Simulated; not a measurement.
# HfS2 (P-3m1): zone-centre modes under pressure, part 3 of 3

Wanted: Grüneisen parameters and pressure coefficients of the modes of HfS2 (P-3m1).

DFT PBE+D3(BJ), scalar-relativistic, plane waves, PAW; PAW set soft_1.

So far, highest optical mode at the zone centre (no LO-TO term) (cm⁻¹): step 4 (zone-centre response at rest) 331.

## 6. Modes of this member: 1.06 times the volume at rest

The zone-centre modes follow for 1.06 times the volume at rest, with the response to a field.

File input.yaml:

```yaml
crystal:
  lattice:
    - [3.6318153403, 0.0, 0.0]
    - [-1.8159076701, 3.1452443465, 0.0]
    - [0.0, 0.0, 6.0275359517]
  atoms:
    - { symbol: S, position: [0.6666666667, 0.3333333333, 0.7591997244] }
    - { symbol: S, position: [0.3333333333, 0.6666666667, 0.2408002756] }
    - { symbol: Hf, position: [0.0, 0.0, 0.0] }
kpoints:
  mp_grid: { grid: [9, 9, 6] }
hamiltonian:
  xc: pbe
  dispersion: d3bj
  pseudopotentials: { kind: paw, paw: { folder: soft_1 } }
scf:
  occupations: { method: fixed }
output:
  eigenvalues: true
phonons:
  method: dfpt
  dielectric: true
  rigid_motions: translations
```

The run is started by

```sh
dft run input.yaml --threads 4 --pin off --max-ram 10240MiB --backend cpu --events-out ev --progress --plain --runs-dir out
```

Numbers of over 12 decimals in the logs are rounded to 6 here.

The log of the run:

```text
[...]
Crystal: 3 atoms, lattice volume = 68.852 Å³
Basis set: ecut = 420 eV, 1317 PW (Γ), exchange–correlation on 50×50×90 points (8 copies of the dense FFT grid, shifted against one another)
Bands: 23, of which v1, the nominal top of the filled ones, is band 19 counted from 1 (18 counted from 0)
Symmetry: 12 space group operations
k-points: 140 of 486 (irreducible under 2 space group operations, time reversal used)
[...]
SCF iter   1: F=—  HF=-17533.486000 eV  |F-HF|=—  |Δ(HF+E_count)|=         —  Δρ=5.86e-2  dr2=6.91e0  ethr=3.10e-3  ⟨swp⟩=4.8  Hψ=12671  notcnv=0  defer=250
[...]
SCF iter  13: F=-17531.988027 eV  HF=-17531.988027 eV  |F-HF|=2.55e-11  |Δ(HF+E_count)|=  8.73e-11  Δρ=8.82e-8  dr2=6.30e-12  ethr=1.00e-12  ⟨swp⟩=11.7  Hψ=21856  notcnv=0
SCF 1 converged in 13 iterations: F = -17531.988027 eV  dr2 = 6.30e-12
[...]
Bands: 20, of which v1, the nominal top of the filled ones, is band 19 counted from 1 (18 counted from 0)
k-points: 420 of 1568 (irreducible under 4 space group operations)
[...]
Eigensolver: Dense (420 Hₖ)
SCF iter   1: F=—  HF=-17531.984183 eV  |F-HF|=—  |Δ(HF+E_count)|=         —  Δρ=1.07e-4  dr2=3.67e-6  ethr=1.00e-1
[...]
SCF iter   4: F=-17531.984183 eV  HF=-17531.984183 eV  |F-HF|=1.70e-8  |Δ(HF+E_count)|=   1.97e-7  Δρ=8.20e-6  dr2=1.99e-8  ethr=5.96e-10
SCF 1 converged in 4 iterations: F = -17531.984183 eV  dr2 = 1.99e-8
[...]
SCF converged after 13 iterations
Free energy (F): -17531.988027 eV
[...]
Internal energy: -17531.988027 eV  (E = F + TS)
E sigma→0 (E₀):  -17531.988027 eV
Fermi energy:    8.005436 eV
[...]
--- Band table (eV; the first three rows and the last of 140) ---
  k-point 0: bands = [... 15 lower, 5.3179, 7.9663, 7.9864, 7.9864, 10.0334, 10.0334, 10.6235, 13.4601]
  k-point 1: bands = [... 15 lower, 5.3254, 7.5645, 7.9604, 7.9604, 10.0252, 10.0252, 10.7378, 13.5409]
  k-point 2: bands = [... 15 lower, 5.3407, 6.7809, 7.9091, 7.9091, 10.0088, 10.0088, 10.8659, 13.7120]
  k-point 139: bands = [... 15 lower, 5.5318, 5.8783, 6.0211, 6.9400, 10.5530, 10.6802, 12.1269, 13.3340]
[...]
ASR residual: 7.308e-5 → 0.000e0 eV/Å²; symmetrization residual: 4.258e-5 eV/Å²
[...]
ASR residual per site (eV/Å²): 1.81e-5 1.81e-5 7.31e-5
  Γ frequencies (cm⁻¹): 0.00 0.00 0.00 144.74 144.74 253.02 253.02 300.62 321.36
  ε∞ (high-frequency dielectric tensor):
        9.963180     0.000000     0.000000
        0.000000     9.963180     0.000000
        0.000000     0.000000     4.801675
  ε⁰ (static dielectric tensor: ions relaxed, cell fixed):
       42.507872     0.000000     0.000000
        0.000000    42.507872     0.000000
        0.000000     0.000000     5.328890
  ε⁰ − ε∞ (ionic part):
       32.544692     0.000000     0.000000
        0.000000    32.544692     0.000000
        0.000000     0.000000     0.527215
[...]
Born effective charges Z* (e; rows j = field, columns β = displacement):
    site 0:
        -3.35416    0.00000   -0.00000
        -0.00000   -3.35416   -0.00000
        -0.00000   -0.00000   -0.88672
    site 1:
        -3.35416    0.00000   -0.00000
        -0.00000   -3.35416   -0.00000
        -0.00000   -0.00000   -0.88672
    site 2:
         6.70832   -0.00000    0.00000
         0.00000    6.70832    0.00000
         0.00000    0.00000    1.77343
  Z* charge neutrality: 1.696e-3 e pre-enforcement
  solved inside a basis spanned on kpoints, on 14×14×8 k-points, its susceptibility summed on 16×16×8: ε∞ is read to err by 3.7e-2, Z* by 3.3e-2 e (field_mesh: kpoints solves on kpoints); Z* is corrected for what the basis lacks
  optical modes at Γ without the LO–TO term, one row a degenerate level:
      ω (cm⁻¹)  modes    IR ((D/Å)²/amu)
        144.74      2            44.0173
        253.02      2             0.0000
        300.62      1             1.5381
        321.36      1             0.0000
  optical modes at Γ + LO–TO along q̂ = [1.0000, 0.0000, 0.0000]:
      ω (cm⁻¹)  modes    IR ((D/Å)²/amu)
        144.74      1            22.0087
        253.02      2             0.0000
        298.96      1            22.0087
        300.62      1             1.5381
        321.36      1             0.0000
  optical modes at Γ + LO–TO along q̂ = [0.0000, 1.0000, 0.0000]:
      ω (cm⁻¹)  modes    IR ((D/Å)²/amu)
        144.74      1            22.0087
        253.02      2             0.0000
        298.96      1            22.0087
        300.62      1             1.5381
        321.36      1             0.0000
  optical modes at Γ + LO–TO along q̂ = [0.0000, 0.0000, 1.0000]:
      ω (cm⁻¹)  modes    IR ((D/Å)²/amu)
        144.74      2            44.0173
        253.02      2             0.0000
        316.70      1             1.5381
        321.36      1             0.0000
```

Wall time 1.9 min (4 threads of Arm Neoverse V1, shared host); peak memory 2 GiB.

This step gave:

```yaml
sum_rule_residual_before_enforcement: 7.31e-5 eV/Å²
miss_of_the_charge_sum_rule: 0.001696 e
estimated_error_of_the_dielectric_tensor: 0.03717
estimated_error_of_the_born_charges: 0.03271 e
highest_optical_mode_at_the_zone_centre_no_lo_to_term: 321.4 cm⁻¹
lowest_optical_zone_centre_mode: 144.7 cm⁻¹
mean_high_frequency_dielectric_constant: 8.243
largest_born_charge_third_of_the_trace: 5.063 e
mean_static_dielectric_constant: 30.11
top_of_the_zone_centre_spectrum_with_the_field: 321.4 cm⁻¹
```

Without the LO-TO term. Patterns of degenerate modes are one choice out of their space. Modes at Γ, with each element's share of the kinetic energy:

```csv
mode,frequency (cm⁻¹),symmetry,S %,Hf %
1,0.0,acoustic,26,74
2,0.0,acoustic,26,74
3,0.0,acoustic,26,74
4,144.7,Eu,74,26
5,144.7,Eu,74,26
6,253.0,Eg,100,0
7,253.0,Eg,100,0
8,300.6,A2u,74,26
9,321.4,A1g,100,0
```

Transverse modes. Lines of the infrared spectrum (strongest = 100):

```csv
position (cm⁻¹),label,relative intensity
145,Eu,100
253,Eg,0.0
301,A2u,3.5
321,A1g,0.0
```

Without the LO-TO term the lowest optical mode is real, 145 cm⁻¹, and the highest lies at 321.4 cm⁻¹.

The log warns of the k mesh: “the force constants stand on the 9×9×6 k-mesh, whose period is 13.40 times the interband length at k = (0.0000, 0.0000, 0.3333), direct gap 2.100 eV, under 14: take them and everything formed from them as unconverged”. So the frequencies of this run count as unconverged too.

## 7. Relaxation of a member: 0.9 times the volume at rest

The cell is set to 0.9 times the volume at rest, and shape and atoms relax at that volume.

input.yaml, the sections that differ from step 6:

```yaml
crystal:
  lattice:
    - [3.5200624187, 0.0, 0.0]
    - [-1.7600312094, 3.0484634775, 0.0]
    - [0.0, 0.0, 5.4478261733]
  atoms:
    - { symbol: S, position: [0.6666666667, 0.3333333333, 0.7327419974] }
    - { symbol: S, position: [0.3333333333, 0.6666666667, 0.2672580026] }
    - { symbol: Hf, position: [0.0, 0.0, 0.0] }
scf:
  occupations: { method: gaussian, width: 0.02 }
output:
  forces: true
  stress: true
  eigenvalues: true
relax:
  adjacent_minimum: "off"
  f_tol: 0.001
  max_steps: 60
  cell: { stress_tol: 0.01, fix: [volume] }
# kpoints, hamiltonian: as in step 6
# phonons: removed
```

The log of the run:

```text
[...]
Crystal: 3 atoms, lattice volume = 58.459 Å³
Basis set: ecut = 420 eV, 1105 PW (Γ), exchange–correlation on 48×48×80 points (8 copies of the dense FFT grid, shifted against one another)
Bands: 23, of which v1, the nominal top of the filled ones, is band 19 counted from 1 (18 counted from 0)
Symmetry: 12 space group operations
[...]
k-points: 62 of 486
[...]
--- Relaxed structure (5 steps of the walk, 4 accepted, 1 SCFs on fresh bases) ---
[...]
cell:  # Å, volume = 58.4594 Å³
    - [3.526180, 2.891769456959542e-11, -3.9141990670658917e-19]
    - [-1.763090, 3.053761, 0]
    - [-6.057811933018515e-19, -3.4974793502948847e-19, 5.428941]
  atoms:
    - { symbol: S, position: [0.666667, 0.333333, 0.729222] }
    - { symbol: S, position: [0.333333, 0.666667, 0.270778] }
    - { symbol: Hf, position: [0, 0, 0] }
[key lines of the parts left out:]
SCF converged after 7 iterations
Free energy (F): -17531.912722 eV
Fermi energy:    11.287885 eV
P = ⅓ Tr σ = 5.4114 GPa (54.114 kbar)
```

Elapsed: 8.4 s, on 4 threads; peak memory 0.41 GiB; 31 s of CPU time.

Relaxation path:

```csv
step,energy less that of the first step (eV),largest force component (eV/Å),pressure (GPa),volume (Å³)
1,0.0000,0.2772,6.74,58.46
2,0.0005,0.2895,4.09,58.46
3,-0.0054,0.0022,5.40,58.46
4,-0.0054,0.0007,5.41,58.46
5,-0.0054,0.0001,5.41,58.46
6*,-0.0054,0.0001,5.41,58.46
```

Relaxation steps marked * repeat the geometry before them on a plane-wave basis chosen anew for their cell, so energy and pressure can jump there. Relaxation step 2 was tried and not accepted.

The run keeps the 12 symmetry operations that it works with, so distortions that break them were not tested.

```csv
"conventional cell, symmetrised",before,after,change
a (Å),3.520,3.526,+0.2 %
b (Å),3.520,3.526,+0.2 %
c (Å),5.448,5.429,-0.3 %
volume (Å³/atom),19.49,19.49,-0.0 %
```

The atoms that moved most (Å, as changes of fractional coordinates times the final cell):

```csv
atom,dx,dy,dz,length
S2,0.000,0.000,0.019,0.019
S1,0.000,0.000,-0.019,0.019
```

The relaxed structure:

```xyz
3
Lattice="3.5262 0.0000 0.0000 -1.7631 3.0538 0.0000 0.0000 0.0000 5.4289" Properties=species:S:1:pos:R:3 pbc="T T T"
S     1.7631    1.0179    3.9589
S     0.0000    2.0358    1.4700
Hf    0.0000    0.0000    0.0000
```

This step gave:

```
pressure          : 5.411 GPa
gap on the k-mesh : 0.3238 eV
volume per atom   : 19.49 Å³
```

The largest force component left is 0.081 meV/Å, at a pressure of 5.41 GPa.

## 8. Zone-centre modes of the member: 0.9 times the volume at rest

The zone-centre modes follow for 0.9 times the volume at rest, with the response to a field.

input.yaml, the sections that differ from step 7:

```yaml
crystal:
  lattice:
    - [3.5261795377, 0.0, 0.0]
    - [-1.7630897689, 3.0537610579, 0.0]
    - [0.0, 0.0, 5.4289410911]
  atoms:
    - { symbol: S, position: [0.6666666667, 0.3333333333, 0.729221793] }
    - { symbol: S, position: [0.3333333333, 0.6666666667, 0.270778207] }
    - { symbol: Hf, position: [0.0, 0.0, 0.0] }
scf:
  occupations: { method: fixed }
output:
  eigenvalues: true
phonons:
  method: dfpt
  dielectric: true
  rigid_motions: translations
# kpoints, hamiltonian: as in step 7
# relax: removed
```

The log of the run:

```text
[...]
Crystal: 3 atoms, lattice volume = 58.459 Å³
Basis set: ecut = 420 eV, 1105 PW (Γ), exchange–correlation on 48×48×80 points (8 copies of the dense FFT grid, shifted against one another)
Bands: 23, of which v1, the nominal top of the filled ones, is band 19 counted from 1 (18 counted from 0)
Symmetry: 12 space group operations
k-points: 140 of 486 (irreducible under 2 space group operations, time reversal used)
[...]
optical modes at Γ + LO–TO along q̂ = [1.0000, 0.0000, 0.0000]:
      ω (cm⁻¹)  modes    IR ((D/Å)²/amu)
[...]
optical modes at Γ + LO–TO along q̂ = [0.0000, 1.0000, 0.0000]:
      ω (cm⁻¹)  modes    IR ((D/Å)²/amu)
[...]
optical modes at Γ + LO–TO along q̂ = [0.0000, 0.0000, 1.0000]:
      ω (cm⁻¹)  modes    IR ((D/Å)²/amu)
        166.61      2            43.9373
        269.41      2             0.0000
        339.59      1             2.8426
        359.79      1             0.0000
[key lines of the parts left out:]
SCF converged after 12 iterations
Free energy (F): -17531.912722 eV
Fermi energy:    11.127090 eV
```

Wall time 99 s (4 threads); peak memory 1.9 GiB.

This step gave:

```yaml
sum_rule_residual_before_enforcement: 4.62e-5 eV/Å²
miss_of_the_charge_sum_rule: 0.001765 e
estimated_error_of_the_dielectric_tensor: 0.04940
estimated_error_of_the_born_charges: 0.03809 e
highest_optical_mode_at_the_zone_centre_no_lo_to_term: 359.8 cm⁻¹
lowest_optical_zone_centre_mode: 166.6 cm⁻¹
mean_high_frequency_dielectric_constant: 11.06
largest_born_charge_third_of_the_trace: 5.272 e
mean_static_dielectric_constant: 30.65
top_of_the_zone_centre_spectrum_with_the_field: 359.8 cm⁻¹
```

Without the LO-TO term. Patterns of degenerate modes are one choice out of their space. Modes at Γ, with each element's share of the kinetic energy:

```csv
mode,frequency (cm⁻¹),symmetry,S %,Hf %
1,0.0,acoustic,26,74
2,0.0,acoustic,26,74
3,0.0,acoustic,26,74
4,166.6,Eu,74,26
5,166.6,Eu,74,26
6,269.4,Eg,100,0
7,269.4,Eg,100,0
8,320.7,A2u,74,26
9,359.8,A1g,100,0
```

Transverse modes. Lines of the infrared spectrum (strongest = 100):

```csv
position (cm⁻¹),label,relative intensity
167,Eu,100
269,Eg,0.0
321,A2u,6.5
360,A1g,0.0
```

Without the LO-TO term the lowest optical mode is real, 167 cm⁻¹, and the highest lies at 359.8 cm⁻¹.

The log warns of the k mesh: “the force constants stand on the 9×9×6 k-mesh, whose period is 12.35 times the interband length at k = (0.0000, 0.4444, 0.1667), direct gap 2.206 eV, under 14: take them and everything formed from them as unconverged”. So the frequencies of this run count as unconverged too.

## 9. All members side by side

The members are set side by side, also those not shown above.

Each row is one cell with its response, relaxed at fixed volume as far as symmetry leaves anything free; energies are extrapolated to zero smearing, and E0 is that at rest; the axis is the Cartesian z axis of the cell; shape and atoms are relaxed in each cell where symmetry leaves them free. State of the crystal along the series:

```csv
volume ratio,V (Å³/atom),pressure (GPa),E - E0 (meV/atom),first cell vector (Å),third cell vector (Å),gap on mesh (eV),ε∞ along the axis,"ε∞ across the axis, mean",ε0 along the axis,"ε0 across the axis, mean","largest Born charge in size, a third of the trace (e)","top mode with the field, highest of q along x, y and z (cm⁻¹)"
0.9,19.49,5.411,31.25,3.526,5.429,0.3238,8.329,12.43,9.337,41.31,5.272,359.8
0.92,19.92,3.935,18.67,3.546,5.488,0.4434,7.691,11.98,8.628,41.48,5.237,352.7
0.94,20.35,2.672,9.785,3.564,5.551,0.5584,7.133,11.6,8.004,41.75,5.208,346.3
0.96,20.79,1.607,4.048,3.58,5.619,0.6698,6.638,11.25,7.446,41.98,5.177,340.6
0.98,21.22,0.7216,0.94,3.594,5.691,0.7776,6.194,10.94,6.942,42.27,5.152,335.5
0.99,21.43,0.338,0.2267,3.6,5.728,0.8301,5.99,10.8,6.708,42.38,5.14,333.1
1,21.65,0.005561,0,3.606,5.768,0.8824,5.794,10.66,6.483,42.53,5.133,331
1.02,22.09,-0.5716,0.8039,3.617,5.849,0.9833,5.433,10.41,6.065,42.6,5.106,327.2
1.04,22.52,-1.01,2.967,3.625,5.936,1.067,5.103,10.18,5.681,42.61,5.083,324
1.06,22.95,-1.324,6.15,3.632,6.027,1.137,4.802,9.963,5.329,42.51,5.063,321.4
```

Without the LO-TO term; each mode is tracked from rest by its pattern, and modes that stay within 0.3 cm⁻¹ of each other stand once; shape and atoms are relaxed in each cell where symmetry leaves them free. Optical modes along the series:

```csv
V (Å³/atom),mode 4 Eu (cm⁻¹),mode 6 Eg (cm⁻¹),mode 8 A2u (cm⁻¹),mode 9 A1g (cm⁻¹)
19.49,166.6,269.4,320.7,359.8
19.92,162.9,266.5,316.4,352.7
20.35,159.4,263.8,312.6,346.3
20.79,156.1,261.4,309.4,340.6
21.22,153.1,259.1,306.6,335.5
21.43,151.7,258.1,305.4,333.1
21.65,150.4,257.2,304.4,331
22.09,148.1,255.5,302.7,327.2
22.52,146.2,254.1,301.4,324
22.95,144.7,253,300.6,321.4
```

From cubic fits (parabolas where under five rows exist) of ln ω and P against ln V through the rows within about 4 % of rest: γ = −d ln ω / d ln V and dω/dP = γ ω / B. Slopes at rest:

```csv
mode,fitted frequency at rest (cm⁻¹),Grüneisen parameter γ,dω/dP (cm⁻¹/GPa)
mode 4 Eu,150.4,0.82,3.85
mode 6 Eg,257.2,0.35,2.81
mode 8 A2u,304.4,0.32,3.05
mode 9 A1g,331,0.63,6.44
```

## 10. Results

```
members                                                          : 10
highest optical mode at the zone centre (no LO-TO term), at rest : 331.0 cm⁻¹
bulk modulus at rest                                             : 32.1 GPa
mode 4 Eu, γ                                                     : 0.82
mode 6 Eg, γ                                                     : 0.35
mode 8 A2u, γ                                                    : 0.32
mode 9 A1g, γ                                                    : 0.63
```

What this shows: The series spans -1.3 to 5.4 GPa, and the slope at rest gives a bulk modulus of 32 GPa. Among the modes in the table of slopes γ runs from 0.32 (mode 8 A2u) to 0.82 (mode 4 Eu). ε∞ along z is 5.79 at rest, with d ln ε∞ / d ln V = -3.28. One k mesh and one cutoff serve the ground states and modes of all volumes; the field response picks its own mesh. With the field response the log warns that the k mesh is coarse for the force constants too, so the frequencies are to be taken as unconverged. These are harmonic frequencies at zero temperature: anharmonic shifts, linewidths and thermal expansion are left out. Spin-orbit coupling is left out, which can matter for the heavy elements here. In the phonons the program holds the C6 weights of the dispersion term fixed, leaving out their change with coordination. Only the zone centre was solved, so an instability at another wavevector cannot show here.

[Logs are printed without paths, hosts, clocks, repeated set-up lines and the standing remarks that a program may print on its own settings, such as how far it seeks lower states.]

[Hosts, paths, dates, database ids (printed as entryN), source tags and the programs' standing remarks are cut or masked in the printed files.]
